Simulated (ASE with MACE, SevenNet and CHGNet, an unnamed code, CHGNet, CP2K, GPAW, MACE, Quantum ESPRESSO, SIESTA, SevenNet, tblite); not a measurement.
**Machine-learned potentials on H15W3C3S4N3 (P-1) (56 atoms): settings against a plane-wave reference**

Aim: run H15W3C3S4N3 (P-1) (56 atoms) in machine-learned potentials and see how near its forces come to a plane-wave reference.

Program: ASE with MACE, SevenNet and CHGNet. Level of theory: the method is named at each step. Results are calculated unless marked as measured.

## Step 1: The structure

The cell holds 56 atoms: 30 H, 6 W, 6 C, 8 S and 6 N. Cell: a = 9.085 Å, b = 9.160 Å, c = 9.566 Å, α = 103.7°, β = 116.6°, γ = 106.3°. It derives from H15W3C3S4N3 (P-1), repeated 1×1×1. H15W3C3S4N3, space group P-1, structure from the Crystallography Open Database, 1 x 1 x 1 conventional cells; positions as listed; bonds to H set to neutron lengths (C-H 1.089, N-H 1.015, O-H 0.983, B-H 1.19 Å) where the listed ones are shorter. Then every atom was moved at random, 0.03 Å r.m.s. a Cartesian component (hydrogen 0.6 of that).

The yardstick, on the same geometry:

```
method                                           : Kohn-Sham DFT, PBE, PAW, plane waves (unnamed code); cutoff 420 eV, Γ point, fermi-dirac smearing of 0.05 eV; PAW set soft_2
r.m.s. force component                           : 0.8714 eV/Å
longest force                                    : 4.572 eV/Å
pressure                                         : 3.508 GPa
gap (highest filled to lowest empty level) : 0.5431 eV
SCF cycles                                       : 14
time                                             : 5.1 s on 4 threads of Arm Neoverse V1, shared host
CPU time                                         : 18 s
```

## Step 2: MACE MP-0b2 small potential

Method: machine-learned interatomic potential MACE MP-0b2 small, trained on PBE(+U) plane-wave data.

run.py reads:

```python
import numpy as np
from ase.io import read
import mlip  # loads the published weights by name

atoms = read("structure.xyz")
atoms.calc = mlip.calc("mace-mp-0b2-small")
energy = atoms.get_potential_energy()
forces = atoms.get_forces()
print(f"energy {energy:.6f} eV")
print("forces (eV/A)")
for i, (a, f) in enumerate(zip(atoms, forces)):
    print(f"{i:4d} {a.symbol:2s} {f[0]:10.5f} {f[1]:10.5f} {f[2]:10.5f}")
stress = -atoms.get_stress(voigt=False) * 160.21766
print("stress (GPa, compression positive)")
for row in stress:
    print(" ".join(f"{x:10.4f}" for x in row))
```

structure.xyz reads:

```xyz
56
Lattice="9.08470 0.00000 0.00000 -2.56559 8.79358 0.00000 -4.28655 -3.61609 7.74969" Properties=species:S:1:pos:R:3 pbc="T T T"
H -2.52087 3.11155 2.84902
H 4.75689 2.12939 4.94787
H 4.97543 2.67950 2.45820
H -2.80523 2.51350 5.28010
H -0.84162 5.19989 7.51945
H 3.03944 -0.03004 0.25434
H 3.29462 -3.18065 7.65739
H -1.06731 8.37211 0.07858
H 0.02169 5.67879 4.05185
H 2.24175 -0.50472 3.70141
H 0.09498 6.21466 2.48013
H 2.12624 -1.03517 5.22360
H 6.39902 2.28353 0.59285
H -4.13870 2.87532 7.13328
H 6.88507 4.00107 0.67864
H -4.69034 1.15780 7.08399
H 5.24469 3.62238 0.26659
H -2.99664 1.54414 7.42653
H 0.45869 4.29719 5.66549
H 1.79027 0.84487 2.06289
H -0.25346 3.01586 6.69922
H 2.49894 2.19571 1.06752
H 1.41985 3.45642 6.87599
H 0.76008 1.71682 0.83363
H -0.73050 4.00314 2.56104
H 2.92361 1.16113 5.18795
H 0.77852 3.48675 3.40614
H 1.47722 1.64360 4.31472
H 0.88997 4.12310 1.76685
H 1.35168 1.10837 6.01546
W 5.09224 5.39563 3.24960
W -2.81297 -0.17630 4.63090
W 4.36518 7.76573 2.20130
W -2.12078 -2.48219 5.62643
W 2.62297 6.37347 3.60694
W -0.40774 -1.18368 4.09587
C 6.10670 3.29450 0.85316
C -3.84871 1.81964 6.91110
C 0.46140 3.81361 6.67605
C 1.74412 1.31995 1.04737
C 0.32395 4.21403 2.68690
C 1.87610 0.99128 5.04823
S 4.69571 -0.12718 2.64164
S -2.42668 5.29183 5.13029
S 3.43431 5.60595 1.38355
S -1.13467 -0.42081 6.26531
S -2.48808 6.70897 1.87062
S 4.72568 -1.59261 5.79956
S 3.41561 4.23876 4.62587
S -1.14088 0.95338 3.10600
N 5.77046 3.39208 2.28004
N -3.47587 1.77905 5.47988
N 0.08401 4.84320 7.72567
N -2.15061 -3.24865 7.74093
N 0.46178 5.60925 3.20752
N 1.68092 -0.42302 4.58751
```

The run is started by

```bash
OMP_NUM_THREADS=1 python run.py > output.txt
```

What it wrote:

```text
energy -331.390783 eV
forces (eV/A)
   0 H     0.16596   -0.31969    0.20150
   1 H     0.97184   -0.48119    0.37233
   2 H     1.41895    1.19943   -0.03524
   3 H     0.56148    0.24069    0.04486
   4 H    -0.38538    0.19717   -0.13012
   5 H     0.29266   -0.00075   -0.13529
   6 H     0.36133    0.59001    0.00820
   7 H    -0.22896   -0.31989   -0.27823
   8 H    -1.91788    0.56135    2.78669
   9 H    -0.55568   -0.14923    0.70382
  10 H    -0.38379    0.48315    0.16987
  11 H     0.61015   -1.01752    1.11406
  12 H     0.18774   -0.33420   -0.27245
  13 H     0.05538   -0.57659    0.33120
  14 H     0.93596    0.48202   -0.33915
  15 H    -0.20035   -0.26269    0.14661
  16 H    -0.07928   -0.19454    0.01825
  17 H     1.62846   -0.58277    1.48147
  18 H     0.00445   -0.40651    0.52158
  19 H    -0.25453    0.29106   -0.62887
  20 H    -0.46525   -0.52757    0.06735
  21 H    -1.03860   -1.11955   -0.14887
  22 H     1.65813   -0.68111    0.45653
  23 H    -0.34184    0.09807    0.03798
[...]
48 S    -0.01051    0.72728   -0.01645
  49 S    -0.11773   -0.33890    0.39868
  50 N    -1.97695   -0.80245    0.29229
  51 N    -1.85636    0.16501   -0.75490
  52 N     0.27500   -1.49932   -0.08660
  53 N    -0.05562    0.04982    0.47776
  54 N     2.86319   -1.31501   -3.14337
  55 N    -0.14118    1.58142   -1.94271
stress (GPa, compression positive)
    3.6395     0.1699     0.1932
    0.1699     1.3688     0.0586
    0.1932     0.0586     2.9767
```

Banners, paths, timers and routine set-up lines are dropped from the logs unmarked, and long logs keep their key lines alone; longer cuts are marked.

Numbers from this run, and their distance from the reference:

| Item | Value |
| --- | --- |
| r.m.s. force component | 0.8366 eV/Å |
| r.m.s. difference of force components | 214.3 meV/Å |
| longest difference of force vectors | 888 meV/Å |
| force difference over r.m.s. force | 24.6 % |
| slope of forces against the reference's | 0.9306 |
| correlation of force components | 0.9693 |
| pressure | 2.662 GPa |
| pressure difference | -0.846 GPa |

Length of the force difference by element (eV/Å):

```
element  atoms  mean  most
      C      6  0.18  0.24
      H     30  0.13  0.35
      N      6  0.18  0.30
      S      8  0.74  0.88
      W      6  0.56  0.89
```

A closer look about S43, picked at random: 11 atoms, nearest first, numbered in the order of the input, with positions taken from that point.

```
atom      x      y      z  distance (Å)  bonds     Fx     Fy  Fz (eV/Å)
 S43   0.00   0.00   0.00          0.00      3   0.39  -0.60       0.55
 W33   2.24  -0.90  -0.44          2.45      5  -0.40  -0.41      -1.11
 W35   0.49  -2.29   0.97          2.54      5   0.21  -0.21      -0.85
 W32   1.58  -0.05   1.99          2.54      5  -0.18   0.43      -1.57
 H10  -2.45  -0.38   1.06          2.70      1  -0.56  -0.15       0.70
  H3   0.28   2.81  -0.18          2.83      1   1.42   1.20      -0.04
  H6  -1.66   0.10  -2.39          2.91      1   0.29   0.00      -0.14
 H20  -2.91   0.97  -0.58          3.12      1  -0.25   0.29      -0.63
  H5   1.31   0.15  -2.87          3.16      1  -0.39   0.20      -0.13
 H11  -2.04  -2.45  -0.16          3.19      1  -0.38   0.48       0.17
  H2   0.06   2.26   2.31          3.23      1   0.97  -0.48       0.37
```

Atoms are counted from 1 here, from 0 in the log.

Forces lie 25 % from the reference's.

## Step 3: SevenNet 0 potential

Method: machine-learned interatomic potential SevenNet 0, trained on PBE(+U) plane-wave data.

Edit run.py of step 2 so:

```diff
@@ -5,3 +5,3 @@
 atoms = read("structure.xyz")
-atoms.calc = mlip.calc("mace-mp-0b2-small")
+atoms.calc = mlip.calc("7net-0")
 energy = atoms.get_potential_energy()
```

structure.xyz is that of step 2.

What it wrote:

```text
energy -333.060211 eV
forces (eV/A)
   0 H     0.29209   -0.36430    0.24067
   1 H     0.79752   -0.42696    0.27817
   2 H     1.31274    1.07157   -0.06434
   3 H     0.67455    0.40372    0.00437
   4 H    -0.46488    0.18838   -0.18186
   5 H     0.42753   -0.01340   -0.10688
   6 H     0.45892    0.62567   -0.06520
   7 H    -0.32913   -0.38128   -0.26917
   8 H    -1.90020    0.49848    2.76025
   9 H    -0.36295   -0.15551    0.60266
  10 H    -0.39759    0.47590    0.16648
  11 H     0.66980   -1.00044    1.11844
  12 H     0.23334   -0.33505   -0.30514
  13 H     0.02010   -0.59763    0.38344
  14 H     0.96060    0.53657   -0.47225
  15 H    -0.17091   -0.26627    0.18350
  16 H    -0.15726   -0.12279   -0.08127
  17 H     1.72884   -0.67414    1.60092
  18 H     0.02483   -0.36222    0.53419
  19 H    -0.26335    0.30102   -0.67154
  20 H    -0.52550   -0.58430    0.07726
  21 H    -1.01315   -1.12233   -0.16793
  22 H     1.71548   -0.69542    0.44379
  23 H    -0.35656    0.10964    0.02434
[...]
48 S    -0.01329    0.17676    0.00584
  49 S    -0.06812    0.13858    0.14877
  50 N    -2.16190   -0.60405    0.77210
  51 N    -1.63523   -0.03153   -1.15681
  52 N     0.20226   -1.31483    0.25506
  53 N    -0.03775   -0.09751    0.26627
  54 N     2.88626   -0.81259   -2.99512
  55 N    -0.34611    1.07148   -2.00153
stress (GPa, compression positive)
    2.2555    -0.1624    -0.0247
   -0.1624     0.8709     0.0503
   -0.0247     0.0503     2.0582
```

Against the reference:

| Property | Result |
| --- | --- |
| r.m.s. force component | 0.7974 eV/Å |
| r.m.s. difference of force components | 204.3 meV/Å |
| longest difference of force vectors | 1017 meV/Å |
| force difference over r.m.s. force | 23.44 % |
| slope of forces against the reference's | 0.8912 |
| correlation of force components | 0.9739 |
| pressure | 1.728 GPa |
| pressure difference | -1.78 GPa |

Against the first run (25 %), the force difference from the reference is 23 %.

## Step 4: CHGNet 0.3.0 potential

Method: machine-learned interatomic potential CHGNet 0.3.0, trained on PBE(+U) plane-wave data.

Edit run.py of step 3 so:

```diff
@@ -5,3 +5,3 @@
 atoms = read("structure.xyz")
-atoms.calc = mlip.calc("7net-0")
+atoms.calc = mlip.calc("chgnet-0.3.0")
 energy = atoms.get_potential_energy()
```

structure.xyz is that of step 3.

What it wrote:

```text
CHGNet v0.3.0 initialized with 412,525 parameters
CHGNet will run on cpu
energy -339.028992 eV
forces (eV/A)
   0 H     0.19077   -0.33261    0.13380
   1 H     0.88953   -0.47157    0.39292
   2 H     1.45614    1.19947   -0.05287
   3 H     0.49271    0.25084    0.09331
   4 H    -0.35511    0.18059   -0.12139
   5 H     0.27059    0.01717   -0.12241
   6 H     0.40914    0.59425   -0.07577
   7 H    -0.24063   -0.32692   -0.24456
   8 H    -1.95922    0.53490    2.72955
   9 H    -0.42135   -0.05191    0.70761
  10 H    -0.42446    0.47337    0.21301
  11 H     0.69342   -0.93747    1.09271
  12 H     0.15690   -0.29692   -0.25736
  13 H     0.10307   -0.67042    0.28225
  14 H     0.92700    0.54209   -0.41108
  15 H    -0.18538   -0.29756    0.14593
  16 H    -0.12614   -0.13427   -0.05433
  17 H     1.68453   -0.63286    1.58808
  18 H     0.00262   -0.39385    0.57396
  19 H    -0.21101    0.29836   -0.68791
  20 H    -0.54264   -0.56668    0.04550
  21 H    -0.98949   -1.09878   -0.14486
  22 H     1.74817   -0.64407    0.46720
  23 H    -0.41051    0.10797   -0.01400
[...]
48 S    -0.11041    0.09529   -0.07121
  49 S     0.08749    0.07160    0.18455
  50 N    -2.00715   -1.14827    0.23676
  51 N    -1.68917    0.34196   -0.88616
  52 N     0.23211   -1.41632   -0.43791
  53 N    -0.03815   -0.08261    0.59803
  54 N     2.39891   -1.31306   -3.21356
  55 N     0.01482    1.34938   -1.89815
stress (GPa, compression positive)
    4.7416    -0.0665     0.3280
   -0.0665     2.8418    -0.0693
    0.3280    -0.0693     3.9523
```

Compared with the plane-wave run:

- r.m.s. force component: 0.8297 eV/Å
- r.m.s. difference of force components: 244.8 meV/Å
- longest difference of force vectors: 1645 meV/Å
- force difference over r.m.s. force: 28.09 %
- slope of forces against the reference's: 0.9138
- correlation of force components: 0.9598
- pressure: 3.845 GPa
- pressure difference: 0.3375 GPa

Against the first run (25 %), the force difference from the reference is 28 %.

The difference per atom is largest on W (1.0 eV/Å on average, against 0.40 on N).

## Step 5: Side by side

Differences are against the plane-wave reference, forces as r.m.s. over components; share is that over the reference's r.m.s. force, slope the least-squares factor from reference forces to these. Total energies of different programs have different zeros and aren't compared.

```
                        run  Δ force, r.m.s. (meV/Å)  share (%)  slope  Δ pressure (GPa)  cores  CPU time  memory (GiB)
                  reference                        -          -      -                 -      4      18 s          0.72
MACE MP-0b2 small potential                      214       24.6  0.931            -0.846      1         -             -
       SevenNet 0 potential                      204       23.4  0.891             -1.78      1         -             -
     CHGNet 0.3.0 potential                      245       28.1  0.914             0.338      1         -             -
```

CPU time is summed over cores on a shared host, where runs went side by side, so it is rough. Memory under MPI is the largest rank's times the ranks.

## Step 6: Outcome

| Quantity | Value |
| --- | --- |
| nearest in forces | SevenNet 0 potential, 23 % |

**Reading.** Machine-learned potentials differ by 23 % (SevenNet 0 potential) to 28 % (CHGNet 0.3.0 potential); they were trained on other programs' data. Machine-learned potentials mimic data converged in k, so the reference's own k-point error enters their differences. The reference's PBE has no dispersion term, which matters for the binding between molecules or layers. The reference's pressure of 3.5 GPa belongs to a cell and atoms that aren't relaxed at this level. The runs have no spin polarisation, so moments on W can't form, and no Hubbard term. The electronic-structure runs sample only Γ, in a cell whose shortest periodic width is 7 Å. Spin–orbit coupling is left out, which matters for the levels of the heavy elements.

[Also dropped from logs without a mark: logging warnings of Python, and SIESTA's first energy breakdown and zero terms.]

[Logs are printed without paths, hosts, clocks, repeated set-up lines and the standing remarks that a program may print on its own settings, such as how far it seeks lower states.]

[Hosts, paths, dates, database ids (printed as entryN), source tags and the programs' standing remarks are cut or masked in the printed files.]

[This study's Quantum ESPRESSO runs used version 7.5.]
